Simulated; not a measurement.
**YbH2 (Fm-3m): phonon inputs changed**

Which inputs matter for the phonons of YbH2 (Fm-3m), and which break the run?

Main program and level: unnamed code; DFT PBEsol, scalar-relativistic, plane waves, PAW.

**1. Set-up**

The structure is cubic, space group Fm-3m (No. 225). The conventional cell has a = 5.146 Å, b = 5.146 Å, c = 5.146 Å, α = 90.00°, β = 90.00°, γ = 90.00°. Nearest to Yb lie 8 H at 2.23 Å. Nearest to H lie 4 Yb at 2.23 Å. Farther neighbours are not listed.

**2. Linear response at the zone centre**

The cell comes from relaxations at this level that are not shown. The zone centre comes first: it holds the modes that light can see, as far as symmetry allows. No field response is asked, since the mesh shows no gap.

Input file input.yaml:

```yaml
crystal:
  lattice:
    - [0.0, 2.5729374284, 2.5729374284]
    - [2.5729374284, 0.0, 2.5729374284]
    - [2.5729374284, 2.5729374284, 0.0]
  atoms:
    - { symbol: Yb, position: [0.0, 0.0, 0.0] }
    - { symbol: H, position: [0.25, 0.25, 0.25] }
    - { symbol: H, position: [0.75, 0.75, 0.75] }
kpoints:
  mp_grid: { grid: [16, 16, 16] }
hamiltonian:
  xc: pbesol
scf:
  occupations: { method: methfessel_paxton, width: 0.2 }
output:
  eigenvalues: true
phonons:
  method: dfpt
```

On the command line:

```
$ dft run input.yaml --threads 8 --pin off --max-ram 14336MiB --backend cpu --events-out ev --progress --plain --runs-dir out
```

Numbers of over 12 decimals in the logs are rounded to 6 here.

What it wrote:

```text
zone centre: on kpoints.mp_grid the ground state, and the responses unless they are solved on pairs of k-points, stand on 349 of the mesh's 4096 k-points, reduced under 8 symmetry operations, with k and −k counted as one. Each operation leaves every solved displacement unchanged or reverses it
Engine: dft, x86_64-unknown-linux-gnu
Pseudopotentials: kind: paw
Pseudopotential: Yb, paw, valence charge 24, recommended cutoff 420 eV (normal), Yb.paw
Pseudopotential: H, paw, valence charge 1, recommended cutoff 420 eV (normal), H.paw
Functional definition: PBEsol
  exchange = pbesol_x
  correlation = pbesol_c
Crystal: 3 atoms, lattice volume = 34.066 Å³
Basis set: ecut = 420 eV, 645 PW (Γ), exchange–correlation on 50×50×50 points (8 copies of the dense FFT grid, shifted against one another)
Bands: 17, of which v1, the nominal top of the filled ones, is band 13 counted from 1 (12 counted from 0)
Symmetry: 48 space group operations
k-points: 349 of 4096 (irreducible under 8 space group operations, time reversal used)
Non-local potential: Yb, projectors of the file, l = 0: 3, l = 1: 2, l = 2: 2, l = 3: 3
Non-local potential: H, projectors of the file, l = 0: 2, l = 1: 1
PAW form: soft (Blöchl's): semilocal exchange-correlation on the pseudo side does not see the compensation charge
PAW frozen core: Yb, regenerated for the run's functional, and the local potential with it (the file was generated under x = pbe(κ = 0.804, μ = 0.219515), c = pbe(β = 0.066725))
PAW one-centre angular grid: Yb, 590 points (default); XC on 64 Gauss nodes
PAW one-centre angular grid: H, 110 points (default); XC on 64 Gauss nodes
Initial density: superposition of atomic densities (chi_scale 0.1, normalization cell)
Initial wavefunctions: pseudopotential atomic-orbital guess
Functional: x = pbesol(κ = 0.804, μ = 0.123457), c = pbesol(β = 0.046)
SCF iter   1: F=—  HF=-13710.651175 eV  |F-HF|=—  |Δ(HF+E_count)|=         —  Δρ=1.48e-1  dr2=6.77e0  ethr=3.10e-3  ⟨swp⟩=5.0  Hψ=28631  notcnv=0
preconditioner: auto → Kerker (q_TF=auto, 2.608 Å⁻¹)  [metal: Δε(μ)=0.003 eV  Ē_g=10.563 eV  σ=0.200 eV  W_gap=0.01  n_scr=14 (ndim 8)  ℏωp=31.2 eV  f_vac=0.000  D(μ)=16.76/eV (n_scr^D=530)]
SCF iter   2: F=—  HF=-13709.983138 eV  |F-HF|=—  |Δ(HF+E_count)|=   6.68e-1  S|Δr|=    0.00e0  Δρ=7.29e-2  dr2=1.81e0  ethr=3.10e-3  ⟨swp⟩=2.7  Hψ=10399  notcnv=0
SCF iter   3: F=—  HF=-13709.657889 eV  |F-HF|=—  |Δ(HF+E_count)|=   3.25e-1  S|Δr|=    0.00e0  Δρ=1.57e-2  dr2=7.18e-2  ethr=3.10e-3  ⟨swp⟩=2.3  Hψ=11890  notcnv=0
SCF iter   4: F=—  HF=-13709.623350 eV  |F-HF|=—  |Δ(HF+E_count)|=   3.45e-2  S|Δr|=    0.00e0  Δρ=8.60e-3  dr2=2.34e-2  ethr=2.76e-4  ⟨swp⟩=1.7  Hψ=9800  notcnv=0
SCF iter   5: F=—  HF=-13709.623702 eV  |F-HF|=—  |Δ(HF+E_count)|=   3.52e-4  S|Δr|=    0.00e0  Δρ=4.26e-3  dr2=7.37e-3  ethr=8.99e-5  ⟨swp⟩=2.3  Hψ=9086  notcnv=0
SCF iter   6: F=—  HF=-13709.623195 eV  |F-HF|=—  |Δ(HF+E_count)|=   5.07e-4  S|Δr|=    0.00e0  Δρ=1.30e-3  dr2=9.38e-4  ethr=2.84e-5  ⟨swp⟩=2.2  Hψ=9125  notcnv=0
SCF iter   7: F=—  HF=-13709.623221 eV  |F-HF|=—  |Δ(HF+E_count)|=   2.58e-5  S|Δr|=    0.00e0  Δρ=4.17e-4  dr2=7.71e-5  ethr=3.61e-6  ⟨swp⟩=2.2  Hψ=10285  notcnv=0
SCF iter   8: F=—  HF=-13709.623242 eV  |F-HF|=—  |Δ(HF+E_count)|=   2.17e-5  S|Δr|=    0.00e0  Δρ=1.09e-4  dr2=3.13e-6  ethr=2.97e-7  ⟨swp⟩=2.7  Hψ=10431  notcnv=0
SCF iter   9: F=—  HF=-13709.623241 eV  |F-HF|=—  |Δ(HF+E_count)|=   1.33e-6  S|Δr|=    0.00e0  Δρ=2.64e-5  dr2=9.70e-8  ethr=1.20e-8  ⟨swp⟩=2.1  Hψ=10734  notcnv=0
SCF iter  10: F=—  HF=-13709.623241 eV  |F-HF|=—  |Δ(HF+E_count)|=   1.71e-7  S|Δr|=    0.00e0  Δρ=4.76e-6  dr2=3.77e-9  ethr=3.73e-10  ⟨swp⟩=2.4  Hψ=10606  notcnv=0
SCF iter  11: F=—  HF=-13709.623241 eV  |F-HF|=—  |Δ(HF+E_count)|=   3.91e-9  S|Δr|=    0.00e0  Δρ=6.94e-7  dr2=6.53e-11  ethr=1.45e-11  ⟨swp⟩=2.1  Hψ=8155  notcnv=0
SCF iter  12: F=—  HF=-13709.623241 eV  |F-HF|=—  |Δ(HF+E_count)|=  1.20e-10  S|Δr|=    0.00e0  Δρ=1.55e-7  dr2=2.43e-12  ethr=1.00e-12  ⟨swp⟩=7.9  Hψ=35969  notcnv=0
SCF iter  13: F=-13709.623241 eV  HF=-13709.623241 eV  |F-HF|=0.00e0  |Δ(HF+E_count)|=  3.64e-12  S|Δr|=    0.00e0  Δρ=4.10e-8  dr2=4.03e-13  ethr=1.00e-12  ⟨swp⟩=6.1  Hψ=29169  notcnv=0
SCF 1 converged in 13 iterations: F = -13709.623241 eV  dr2 = 4.03e-13
  greatest PAW one-centre occupation: 1.001 electrons in one spin orbital (limit 2), on the Yb atom at site 0 (counted from 0), in its partial waves of l = 3
DFPT response loops at Γ: preconditioner auto → Kerker (q_TF=auto, 2.608 Å⁻¹) (partly filled bands, converged f_vac=0.000); β = 1.00, the filter's whole step (`scf.mixing.beta` (0.50) is not read by the response loops under this deck's `scf.mixing.preconditioner`; to damp them name `kerker` or `kerker_dos`, under which they read `scf.mixing.beta`, and type it under 1.00, their step now; both keys bind the ground state too); Broyden in place of MSR1
SCF converged after 13 iterations
Stability not checked: this state was not tested for a lower state beside it, because cold or Methfessel-Paxton smearing, or corrected tetrahedra, fill the levels in a way that the test cannot read (fill_not_monotonic; see scf.lower_state_search)
Free energy (F): -13709.623241 eV
Harris-Foulkes:  -13709.623241 eV  (|F-HF|=0.00e0)
Internal energy: -13709.720593 eV  (E = F + TS)
E sigma→0 (E₀):  -13709.647579 eV
Entropy (-TS):   0.097352 eV (32.451 meV/atom)
Fermi energy:    11.320806 eV
--- Per-component energies (eV) ---
  E_band       = 31.884524
  E_kinetic    = 389.501415
  E_local      = -6028.703661  (includes V_loc(G=0)·N_el)
  E_nonlocal   = 544.951392
  E_hartree    = 2616.651554
  E_xc         = -183.503861
  E_vxc        = -230.776282  (∫ρ·V_xc dr)
  E_paw        = -7231.176983  (= ΣΔE_a)
  E_vpaw       = 123.611050  (= ΣTr[D̂ρ^β])
  E_aug_tail   = -0.002524  (compensation charges beyond the density's cutoff)
  E_ewald      = -3818.567118
  E_core_change = 1.129194  (= ΣΔE_core)
  E_smearing   = 0.097352  (= −TS)
  E_closure    = 0.000000  (closes the sum)
  Σ components = -13709.623241   (vs F -13709.623241, Δ=0.00e0)
--- Band table (eV; the first three rows and the last of 349) ---
  k-point 0: bands = [... 9 lower, 11.1930, 11.1930, 11.1930, 12.6181, 14.0483, 14.0483, 14.0483, 16.9599]
  k-point 1: bands = [... 9 lower, 11.1866, 11.1866, 11.1932, 12.2841, 14.1023, 14.1023, 14.5702, 16.8858]
  k-point 2: bands = [... 9 lower, 11.1698, 11.1698, 11.1936, 11.8307, 14.2414, 14.2414, 15.5526, 16.7230]
  k-point 348: bands = [... 9 lower, 11.0848, 11.1095, 11.1969, 11.1969, 11.4795, 14.2237, 18.8757, 18.9759]
--- Phonons (Γ-DFPT): 2 representative perturbations + reference, on 349 of 4096 k-points (Σ response iterations 6) ---
  k mesh reduced under 8 symmetry operations, with k and −k counted as one. Each operation leaves every solved displacement unchanged or reverses it
  ASR residual: 9.424e-6 → 0.000e0 eV/Å²; symmetrization residual: 3.784e-7 eV/Å²
  ASR residual per site (eV/Å²): 9.42e-6 1.93e-6 1.93e-6
  Γ frequencies (cm⁻¹): 0.00 0.00 0.00 882.58 882.58 882.58 1079.83 1079.83 1079.83
  non-analytic LO–TO correction: not included (Born effective charges unavailable; polar crystals: no LO–TO splitting at Γ)
```

Elapsed: 9.4 s, on 8 threads of Intel Xeon Platinum 8488C (Sapphire Rapids), shared host; peak memory 0.95 GiB.

This step gave:

| Quantity | Value |
| --- | --- |
| volume per atom | 11.36 Å³ |
| gap on the k-mesh | 0 eV |
| sum-rule residual before enforcement | 9.42e-6 eV/Å² |
| point group | m-3m |
| highest optical mode at the zone centre (no LO-TO term) | 1080 cm⁻¹ |
| lowest optical zone-centre mode | 882.6 cm⁻¹ |

Patterns of degenerate modes are one choice out of their space. Modes at Γ, with each element's share of the kinetic energy:

```tsv
mode	frequency (cm⁻¹)	symmetry	Yb %	H %
1	0.0	acoustic	99	1
2	0.0	acoustic	99	1
3	0.0	acoustic	99	1
4	882.6	T1u	1	99
5	882.6	T1u	1	99
6	882.6	T1u	1	99
7	1079.8	T2g	0	100
8	1079.8	T2g	0	100
9	1079.8	T2g	0	100
```

Displacements in mode 4 (882.6 cm⁻¹), the largest set to 1:
```
Yb1  0.00  0.00 -0.01
H2   0.00 -0.01  1.00
H3   0.00 -0.01  1.00
```

Displacements in mode 8 (1079.8 cm⁻¹), the largest set to 1:
```
Yb1  0.00  0.00  0.00
H2  -0.15 -0.56 -1.00
H3   0.15  0.56  1.00
```

Before it was imposed, the acoustic sum rule was missed by 9.4e-6 eV/Å². Small misses are needed for a sound result but don't prove that mesh and cutoff are converged. The lowest optical mode is real, 883 cm⁻¹.

**3. Response at finite wavevector**

Stability and thermal properties need the whole zone. Linear response on a 4×4×4 q mesh gives force constants as far as a supercell of that size would.

input.yaml: that of step 2 with these lines changed.

```diff
@@ -19 +19,8 @@
   method: dfpt
+  qmesh: [4, 4, 4]
+  temperatures: { t_max: 1000, t_step: 50 }
+  qpath:
+    path:
+      - [[0.0, 0.0, 0.0], [0.5, 0.0, 0.5], [0.625, 0.25, 0.625]]
+      - [[0.375, 0.375, 0.75], [0.0, 0.0, 0.0], [0.5, 0.5, 0.5], [0.5, 0.25, 0.75], [0.5, 0.0, 0.5]]
+    npoints: 10
```

What it wrote:

```text
Warning: phonons: the dynamical matrix that this run interpolates holds no multipole term above the dipole-dipole one, and a site of this crystal is no centre of inversion, so its interpolated transverse optical and acoustic branches and sound speeds can stay off near Gamma, and the density of states and the thermodynamics with them. What a run solves at a wave vector of phonons.qpoints, Gamma apart, where the deck admits one, is free of this, and under fd what a larger phonons.supercell samples
[...]
Crystal: 3 atoms, lattice volume = 34.066 Å³
Basis set: ecut = 420 eV, 645 PW (Γ), exchange–correlation on 50×50×50 points (8 copies of the dense FFT grid, shifted against one another)
Bands: 17, of which v1, the nominal top of the filled ones, is band 13 counted from 1 (12 counted from 0)
Symmetry: 48 space group operations
k-points: 145 of 4096
[...]
SCF iter   1: F=—  HF=-13710.650994 eV  |F-HF|=—  |Δ(HF+E_count)|=         —  Δρ=1.48e-1  dr2=6.78e0  ethr=3.10e-3  ⟨swp⟩=5.0  Hψ=11978  notcnv=0
[...]
SCF iter  12: F=-13709.623241 eV  HF=-13709.623241 eV  |F-HF|=5.46e-12  |Δ(HF+E_count)|=  1.09e-10  S|Δr|=    0.00e0  Δρ=1.08e-7  dr2=1.22e-12  ethr=1.00e-12  ⟨swp⟩=7.7  Hψ=14402  notcnv=0
SCF 1 converged in 12 iterations: F = -13709.623241 eV  dr2 = 1.22e-12
[...]
iter 1 solved again at ethr=5.86e-10 eV; its pass at ethr=3.10e-3 eV (dr2=1.52e-7 eV) is discarded
[...]
SCF iter   2: F=-13709.623241 eV  HF=-13709.623241 eV  |F-HF|=0.00e0  |Δ(HF+E_count)|=   1.50e-6  S|Δr|=    0.00e0  Δρ=5.61e-8  dr2=4.43e-13  ethr=1.00e-12  ⟨swp⟩=5.4  Hψ=13946  notcnv=0
SCF 2 converged in 2 iterations: F = -13709.623241 eV  dr2 = 4.43e-13
phonons: the bands overlap, so this run is a metal and interpolates without the dipole-dipole term. If the crystal is really an insulator or semiconductor, its LO-TO splitting is missing
NSCF: frozen V_eff on 145 k-points
[...]
DFPT response loops at q = (0, 0, 0) (fractional): preconditioner auto → Kerker (q_TF=auto, 2.608 Å⁻¹) (partly filled bands, converged f_vac=0.000); β = 1.00, the filter's whole step (`scf.mixing.beta` (0.50) is not read by the response loops under this deck's `scf.mixing.preconditioner`; to damp them name `kerker` or `kerker_dos`, under which they read `scf.mixing.beta`, and type it under 1.00, their step now; both keys bind the ground state too); Broyden in place of MSR1
[...]
SCF converged after 12 iterations
[...]
Free energy (F): -13709.623241 eV
[...]
Internal energy: -13709.720593 eV  (E = F + TS)
E sigma→0 (E₀):  -13709.647579 eV
Entropy (-TS):   0.097352 eV (32.451 meV/atom)
Fermi energy:    11.320807 eV
[...]
--- Band table (eV; the first three rows and the last of 145) ---
  k-point 0: bands = [... 9 lower, 11.1930, 11.1930, 11.1930, 12.6181, 14.0483, 14.0483, 14.0483, 16.9599]
  k-point 1: bands = [... 9 lower, 11.1866, 11.1866, 11.1932, 12.2841, 14.1023, 14.1023, 14.5702, 16.8858]
  k-point 2: bands = [... 9 lower, 11.1698, 11.1698, 11.1936, 11.8308, 14.2414, 14.2414, 15.5526, 16.7230]
  k-point 144: bands = [... 9 lower, 11.0848, 11.1095, 11.1969, 11.1969, 11.4795, 14.2237, 18.8757, 18.9759]
--- Phonons (Γ-DFPT): 2 representative perturbations + reference (Σ response iterations 6) ---
  ASR residual: 1.137e-5 → 0.000e0 eV/Å²; symmetrization residual: 4.120e-8 eV/Å²
  ASR residual per site (eV/Å²): 1.14e-5 3.97e-6 3.97e-6
  Γ frequencies (cm⁻¹): 0.00 0.00 0.00 882.58 882.58 882.58 1079.83 1079.83 1079.83
--- Phonons (arbitrary-q DFPT): 8 irreducible q on the 4×4×4 mesh ---
  q = [0.0000, 0.0000, 0.0000] (star 1, of the zone-centre solve; hermiticity 1.44e-8, symmetrization 1.98e-11): -0.00 -0.00 0.00 882.58 882.58 882.58 1079.83 1079.83 1079.83
  q = [0.0000, 0.0000, 0.2500] (star 8, 2 solved perturbations on 2176 of 4096 k-point pairs; hermiticity 1.22e-8, symmetrization 6.26e-12): 53.00 53.00 89.63 898.80 898.80 922.79 1030.80 1052.65 1052.65
[...]
q = [0.0000, 0.2500, 0.2500] (star 6, 4 solved perturbations in 3616 linear systems a pass and spin channel, the states on 1160 of 4096 k-point pairs; hermiticity 1.87e-8, symmetrization 4.59e-13): 70.31 70.31 95.66 888.78 888.78 974.22 987.06 1051.06 1051.06
[...]
sum rule: each row above includes the acoustic sum rule's correction from the zone centre's row sums; it moved no ω² by more than (1.04 cm⁻¹)²
  mesh force constants: q→R imaginary residual 1.93e-18; ASR residual 1.137e-5 → 0.000e0 eV/Å²; symmetrization residual 9.770e-15 eV/Å²
  interpolated dispersion: 62 rows × 9 modes
  density of states and harmonic sums: on the 24×24×24 q-mesh, interpolated from the force constants of a 4×4×4 supercell (no non-analytic term)
  largest difference from the sums on the solved wave vectors: F 1.34e-2 eV, S 1.74e-5 and C_V 4.02e-6 eV/K
  zero-point energy: 0.376600 eV/cell   skipped modes (ω ≤ 0): 3   left out of the sums: 2.41e-5 of the cell's modes: C_V's classical limit lies that fraction below 3 k_B per atom; for a crystal, a wire or a layer, F and S can be off by more, and a phonons.interpolated_qmesh denser along its periods is the remedy for the sampling
```

Run time: 4 min. Hardware: 8 threads; peak memory 5.7 GiB; 29 min of CPU time.

Numbers from this step:

* sum-rule residual before enforcement: 1.14e-5 eV/Å²
* lowest frequency on the path: 0 cm⁻¹
* highest frequency on the path or at a solved wavevector: 1082 cm⁻¹
* mean frequency: 675 cm⁻¹
* Debye temperature (second moment): 1472 K
* logarithmic mean frequency: 436.4 cm⁻¹
* lowest mode on the q mesh (acoustic modes at Γ apart): 53 cm⁻¹
* zero-point energy per atom: 125.5 meV
* heat capacity at 300 K: 11.76 J/(mol atoms K)
* vibrational entropy at 300 K: 16.37 J/(mol atoms K)
* edges of the widest gap between branches, on path and mesh: 138.5, 756.9 cm⁻¹

Frequencies (cm⁻¹) solved at each irreducible wavevector; negative means imaginary. Frequencies by wavevector, by row:

```tsv
q in reciprocal lattice units	star	mode 1	mode 2	mode 3	mode 4	mode 5	mode 6	mode 7	mode 8	mode 9
0 0 0	1	0	0	0	882.6	882.6	882.6	1080	1080	1080
0 0 0.25	8	53	53	89.6	898.8	898.8	922.8	1031	1053	1053
0 0 -0.5	4	72.4	72.4	124.6	934.6	934.6	972.8	979	1015	1015
0 0.25 0.25	6	70.3	70.3	95.7	888.8	888.8	974.2	987.1	1051	1051
0 0.25 -0.5	24	86.2	96.9	123.2	865	914.3	920.8	1014	1018	1043
0 0.25 -0.25	12	73.3	97.5	108.2	865.6	957.1	959.7	992.8	998.5	1046
0 -0.5 -0.5	3	98.7	98.7	138.5	756.9	908.5	908.5	1009	1009	1082
0.25 -0.5 -0.25	6	88.5	120.8	120.8	851.2	853.3	970.8	970.8	1037	1041
```

Symmetry leaves 8 wavevectors to solve. The lowest mode among them, the acoustic zeros apart, lies at q = (0, 0, 0.25) and is real, 53.0 cm⁻¹.

**4. Test: SCF threshold 1e-05 eV**

The change under test: SCF threshold 1e-05 eV. Left out, the threshold of a response run is 1e-10 eV or tighter, since second derivatives need a tighter ground state than energies do; the typed value is looser. Against the base run the input also has a 2×2×2 q mesh and a cap on SCF iterations.

input.yaml: that of step 3 with these lines changed.

```diff
@@ -15,2 +15,4 @@
   occupations: { method: methfessel_paxton, width: 0.2 }
+  max_iter: 60
+  convergence: { dr2_threshold: 1.0e-05 }
 output:
@@ -19,3 +21,3 @@
   method: dfpt
-  qmesh: [4, 4, 4]
+  qmesh: [2, 2, 2]
   temperatures: { t_max: 1000, t_step: 50 }
```

What it wrote:

```text
[...]
Crystal: 3 atoms, lattice volume = 34.066 Å³
Basis set: ecut = 420 eV, 645 PW (Γ), exchange–correlation on 50×50×50 points (8 copies of the dense FFT grid, shifted against one another)
Bands: 17, of which v1, the nominal top of the filled ones, is band 13 counted from 1 (12 counted from 0)
Symmetry: 48 space group operations
k-points: 145 of 4096
[...]
SCF iter   1: F=—  HF=-13710.650994 eV  |F-HF|=—  |Δ(HF+E_count)|=         —  Δρ=1.48e-1  dr2=6.78e0  ethr=3.10e-3  ⟨swp⟩=5.0  Hψ=11978  notcnv=0
[...]
SCF iter   9: F=-13709.623241 eV  HF=-13709.623241 eV  |F-HF|=7.90e-8  |Δ(HF+E_count)|=   2.85e-6  S|Δr|=    0.00e0  Δρ=2.19e-5  dr2=6.87e-8  ethr=1.21e-8  ⟨swp⟩=12.8  Hψ=26190  notcnv=0
SCF 1 converged in 9 iterations: F = -13709.623241 eV  dr2 = 6.87e-8
[...]
SCF iter   2: F=-13709.623241 eV  HF=-13709.623241 eV  |F-HF|=4.33e-9  |Δ(HF+E_count)|=   5.31e-7  S|Δr|=    0.00e0  Δρ=1.78e-5  dr2=5.69e-8  ethr=2.65e-10  ⟨swp⟩=5.6  Hψ=9076  notcnv=0
SCF 2 converged in 2 iterations: F = -13709.623241 eV  dr2 = 5.69e-8
[...]
SCF converged after 9 iterations
[...]
Free energy (F): -13709.623241 eV
[...]
Internal energy: -13709.720600 eV  (E = F + TS)
E sigma→0 (E₀):  -13709.647581 eV
Entropy (-TS):   0.097360 eV (32.453 meV/atom)
Fermi energy:    11.320792 eV
[...]
--- Band table (eV; the first three rows and the last of 145) ---
  k-point 0: bands = [... 9 lower, 11.1930, 11.1930, 11.1930, 12.6181, 14.0483, 14.0483, 14.0483, 16.9599]
  k-point 1: bands = [... 9 lower, 11.1866, 11.1866, 11.1932, 12.2842, 14.1023, 14.1023, 14.5702, 16.8858]
  k-point 2: bands = [... 9 lower, 11.1698, 11.1698, 11.1936, 11.8308, 14.2414, 14.2414, 15.5526, 16.7231]
  k-point 144: bands = [... 9 lower, 11.0848, 11.1096, 11.1968, 11.1968, 11.4795, 14.2237, 18.8757, 18.9759]
[...]
ASR residual: 7.616e-3 → 0.000e0 eV/Å²; symmetrization residual: 1.170e-9 eV/Å²
  ASR residual per site (eV/Å²): 7.62e-3 2.25e-3 2.25e-3
  Γ frequencies (cm⁻¹): 0.00 0.00 0.00 882.58 882.58 882.58 1079.82 1079.82 1079.82
--- Phonons (arbitrary-q DFPT): 3 irreducible q on the 2×2×2 mesh ---
[...]
interpolated dispersion: 62 rows × 9 modes
[...]
```

It took 33 s on 8 threads; peak memory 1.9 GiB.

Numbers from this step:

- sum-rule residual before enforcement: 0.007616 eV/Å²
- mean frequency: 674.9 cm⁻¹
- logarithmic mean frequency: 437.8 cm⁻¹
- lowest mode on the q mesh (acoustic modes at Γ apart): 72.42 cm⁻¹
- heat capacity at 300 K: 11.77 J/(mol atoms K)
- vibrational entropy at 300 K: 16.29 J/(mol atoms K)
- edges of the widest gap between branches, on path and mesh: 138.5, 757 cm⁻¹

Frequencies (cm⁻¹) solved at each irreducible wavevector; negative means imaginary. Frequencies by wavevector, by row:

```tsv
q in reciprocal lattice units	star	mode 1	mode 2	mode 3	mode 4	mode 5	mode 6	mode 7	mode 8	mode 9
0 0 0	1	0	0	0	882.6	882.6	882.6	1080	1080	1080
0 0 -0.5	4	72.4	72.4	124.6	934.6	934.6	972.8	979	1015	1015
0 -0.5 -0.5	3	98.7	98.7	138.4	757	908.5	908.5	1009	1009	1082
```

Patterns of degenerate modes are one choice out of their space. Modes at Γ, with each element's share of the kinetic energy:

```tsv
mode	frequency (cm⁻¹)	symmetry	Yb %	H %
1	0.0	acoustic	99	1
2	0.0	acoustic	99	1
3	0.0	acoustic	99	1
4	882.6	T1u	1	99
5	882.6	T1u	1	99
6	882.6	T1u	1	99
7	1079.8	T2g	0	100
8	1079.8	T2g	0	100
9	1079.8	T2g	0	100
```

With SCF threshold 1e-05 eV the modes at Γ move by less than 0.1 cm⁻¹. The program converged the ground state far past the typed threshold, as a response run does, so the frequencies hardly move; the sum-rule residuals can still show it.

(Continued in part 2 of 2.)

[Logs are printed without paths, hosts, clocks, repeated set-up lines and the standing remarks that a program may print on its own settings, such as how far it seeks lower states.]

[Hosts, paths, dates, database ids (printed as entryN), source tags and the programs' standing remarks are cut or masked in the printed files.]
